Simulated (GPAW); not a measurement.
# Cost against accuracy in the optics of BN, part 2 of 2

Aim: to see which settings the spectrum of BN depends on, and what each costs. The cell comes from an older database entry, whose edges can differ from later determinations, mostly by under a per cent.

GPAW 26.7.0; DFT, LDA, plane-wave PAW (GPAW data sets), scalar-relativistic, RPA, optical limit.

So far. Step 6 (Scissors of 1.2 eV): ε∞ goes from 4.58 to 4.28 and the main peak goes from 11.5 to 12.4 eV, at about the same cost with the bands' step included (this step alone took 9 s, against 9.1 s).

The database entry behind the starting cell has ideal inner coordinates that were not refined, so it need not match the best structure at ambient conditions.

## 7. Scissors of 1.6 eV (continued)

The runs together, line E ∥ x. The Im ε, E ∥ x by photon energy; read off at these points:

| photon energy (eV) | base run | scissors of 1.6 eV |
| --- | --- | --- |
| 0.00 | 0 | 0 |
| 0.50 | 0.00333 | 0.00228 |
| 1.00 | 0.00673 | 0.00460 |
| 1.50 | 0.0103 | 0.00700 |
| 2.00 | 0.0141 | 0.00952 |
| 2.50 | 0.0182 | 0.0122 |
| 3.00 | 0.0228 | 0.0151 |
| 3.50 | 0.0281 | 0.0183 |
| 4.00 | 0.0342 | 0.0219 |
| 4.50 | 0.0414 | 0.0261 |
| 5.00 | 0.0503 | 0.0308 |
| 5.50 | 0.0615 | 0.0364 |
| 6.00 | 0.0759 | 0.0431 |
| 6.50 | 0.0955 | 0.0514 |
| 7.00 | 0.124 | 0.0618 |
| 7.50 | 0.168 | 0.0753 |
| 8.00 | 0.255 | 0.0935 |
| 8.50 | 0.571 | 0.119 |
| 9.00 | 1.23 | 0.159 |
| 9.50 | 2.48 | 0.232 |
| 10.00 | 5.97 | 0.490 |
| 10.50 | 11.5 | 1.07 |
| 11.00 | 12.2 | 2.20 |
| 11.50 | 12.3 | 5.26 |
| 12.00 | 9.84 | 9.89 |
| 12.50 | 9.25 | 12.2 |
| 12.83 | 7.39 | 12.4 |
| 13.00 | 7.02 | 12.3 |
| 13.50 | 7.70 | 10.1 |
| 13.60 | 7.98 | 9.86 |

ε∞ goes from 4.58 to 4.19 and the main peak goes from 11.5 to 12.8 eV, at about the same cost with the bands' step included (this step alone took 9 s, against 9.1 s).

## 8. Scissors of 2 eV

Contents of df.py:

```python
from gpaw.response.df import DielectricFunction

df = DielectricFunction('full.gpw', frequencies={'type': 'nonlinear', 'domega0': 0.03, 'omega2': 8},
                        ecut=50,
                        eta=0.15,
                        nbands=28,
                        eshift=2.0,
                        txt='df.txt')
for direction in ['x', 'z']:
    df.get_dielectric_function(xc='RPA', direction=direction, filename=f'df_{direction}.csv')
```

Launch:

```console
$ OMP_NUM_THREADS=1 python df.py
```

Numbers of over 12 decimals in the logs are rounded to 6 here.

The program printed:

```text
Using integrator: PointIntegrator
NonLinearFrequencyDescriptor(from 0.000 to 64.253 eV, 496 points)
Nonperiodic BCs:  [False False False]
Using integrator: PointIntegrator
NonLinearFrequencyDescriptor(from 0.000 to 64.253 eV, 496 points)
Nonperiodic BCs:  [False False False]

Calculating chi0 body with:
    Ground state adapter containing:
    Number of spins: 1
    Number of kpoints: 1575
    Number of irreducible kpoints: 165
    Number of completely occupied states: 8
    Number of partially occupied states: 8

    Linear response parametrization:
    q_c: [0.0, 0.0, 0.0]
[...]
Calculating chi0 optical extensions with:
    Ground state adapter containing:
    Number of spins: 1
    Number of kpoints: 1575
    Number of irreducible kpoints: 165
    Number of completely occupied states: 8
    Number of partially occupied states: 8

    Linear response parametrization:
    Number of frequency points: 496
    Planewave cutoff: 50.0
    Number of bands: 28
    Number of planewaves: 23
    Broadening (eta): 0.15
Integrating chi0 head and wings.

Symmetries of q_c:
    Direct symmetries (Uq -> q): 6
    Indirect symmetries (TUq -> q): 6
In total 12 allowed symmetries.

165 groups of equivalent kpoints. 89.523810% reduction.

Integral kind: spectral function wings
```

Elapsed: 9.1 s, on 1 thread of Arm Neoverse V1, shared host; peak memory 0.21 GiB.

Numbers from this step:

```
electronic dielectric constant ε∞, mean over x, y and z (by symmetry where fewer were run) : 4.105
main peak of Im epsilon, first axis                                                        : 13.27 eV
```

The runs together, line E ∥ x. The Im ε, E ∥ x by photon energy; read off at these points:

| photon energy (eV) | base run | scissors of 2 eV |
| --- | --- | --- |
| 0.000 | 0 | 0 |
| 0.250 | 0.00166 | 0.00104 |
| 0.500 | 0.00333 | 0.00209 |
| 0.750 | 0.00501 | 0.00315 |
| 1.000 | 0.00673 | 0.00422 |
| 1.250 | 0.00848 | 0.00530 |
| 1.500 | 0.0103 | 0.00641 |
| 1.750 | 0.0121 | 0.00754 |
| 2.000 | 0.0141 | 0.00871 |
| 2.250 | 0.0161 | 0.00990 |
| 2.500 | 0.0182 | 0.0111 |
| 2.750 | 0.0204 | 0.0124 |
| 3.000 | 0.0228 | 0.0138 |
| 3.250 | 0.0253 | 0.0152 |
| 3.500 | 0.0281 | 0.0167 |
| 3.750 | 0.0310 | 0.0182 |
| 4.000 | 0.0342 | 0.0199 |
| 4.250 | 0.0376 | 0.0216 |
| 4.500 | 0.0414 | 0.0235 |
| 4.750 | 0.0456 | 0.0255 |
| 5.000 | 0.0503 | 0.0277 |
| 5.250 | 0.0555 | 0.0300 |
| 5.500 | 0.0615 | 0.0325 |
| 5.750 | 0.0682 | 0.0353 |
| 6.000 | 0.0759 | 0.0383 |
| 6.250 | 0.0849 | 0.0416 |
| 6.500 | 0.0955 | 0.0452 |
| 6.750 | 0.108 | 0.0493 |
| 7.000 | 0.124 | 0.0538 |
| 7.250 | 0.143 | 0.0590 |
| 7.500 | 0.168 | 0.0647 |
| 7.750 | 0.202 | 0.0714 |
| 8.000 | 0.255 | 0.0790 |
| 8.250 | 0.365 | 0.0879 |
| 8.500 | 0.571 | 0.0984 |
| 8.750 | 0.849 | 0.111 |
| 9.000 | 1.23 | 0.126 |
| 9.250 | 1.78 | 0.146 |
| 9.500 | 2.48 | 0.170 |
| 9.750 | 4.07 | 0.204 |
| 10.000 | 5.97 | 0.258 |
| 10.250 | 7.90 | 0.368 |
| 10.500 | 11.5 | 0.574 |
| 10.750 | 12.1 | 0.849 |
| 11.000 | 12.2 | 1.23 |
| 11.250 | 12.4 | 1.78 |
| 11.500 | 12.3 | 2.49 |
| 11.750 | 10.9 | 4.08 |
| 12.000 | 9.84 | 5.97 |
| 12.250 | 10.2 | 7.91 |
| 12.500 | 9.25 | 11.5 |
| 12.750 | 7.65 | 12.1 |
| 13.000 | 7.02 | 12.3 |
| 13.250 | 6.82 | 12.4 |
| 13.500 | 7.70 | 12.4 |
| 13.599 | 7.98 | 12.2 |
| 13.750 | 7.69 | 10.9 |

ε∞ goes from 4.58 to 4.11, at about the same cost with the bands' step included (this step alone took 9.1 s, against 9.1 s).

## 9. The ladder

Times include the step that made the bands; memory is that of the last step alone.

Times are for 1 thread of Arm Neoverse V1, shared host. Results by setting:

| no. | run | electronic dielectric constant ε∞, mean over x, y and z (by symmetry where fewer were run) | time | memory (GiB) |
| --- | --- | --- | --- | --- |
| 1 | dielectric function, RPA | 4.579 | 79 s | 0.21 |
| 2 | scissors of 0.4 eV | 4.473 | 78 s | 0.21 |
| 3 | scissors of 0.8 eV | 4.372 | 78 s | 0.21 |
| 4 | scissors of 1.2 eV | 4.278 | 78 s | 0.21 |
| 5 | scissors of 1.6 eV | 4.189 | 78 s | 0.21 |
| 6 | scissors of 2 eV | 4.105 | 79 s | 0.21 |

## 10. Results

```yaml
electronic_dielectric_constant_eps_infinity_mean_over_x_y_and_z_by_symmetry_where_fewer_were_run_rpa: 4.58
main_peak_of_im_epsilon_first_axis: 11.5 eV
```

In words: ε∞ moves most in “scissors of 2 eV” (-10 %), “scissors of 1.6 eV” (-9 %) and “scissors of 1.2 eV” (-7 %). On the mesh the gap is 4.93 eV and the least direct gap 8.19 eV, so on this mesh the band edges lie at different points. Across the runs of step 9 the electronic dielectric constant ε∞, mean over x, y and z (by symmetry where fewer were run) runs from 4.11 (scissors of 2 eV) to 4.58 (dielectric function, RPA). Excitons and phonon-assisted transitions are missing; LDA gaps are as a rule too small, which pulls the onset down and ε∞ up. The sum runs over mesh points, so small or evenly spaced maxima can still be ripples of the mesh.

[Machine, clock and banner lines and Python warnings are left out of the logs.]

[Logs are printed without paths, hosts, clocks, repeated set-up lines and the standing remarks that a program may print on its own settings, such as how far it seeks lower states.]

[Hosts, paths, dates, database ids (printed as entryN), source tags and the programs' standing remarks are cut or masked in the printed files.]
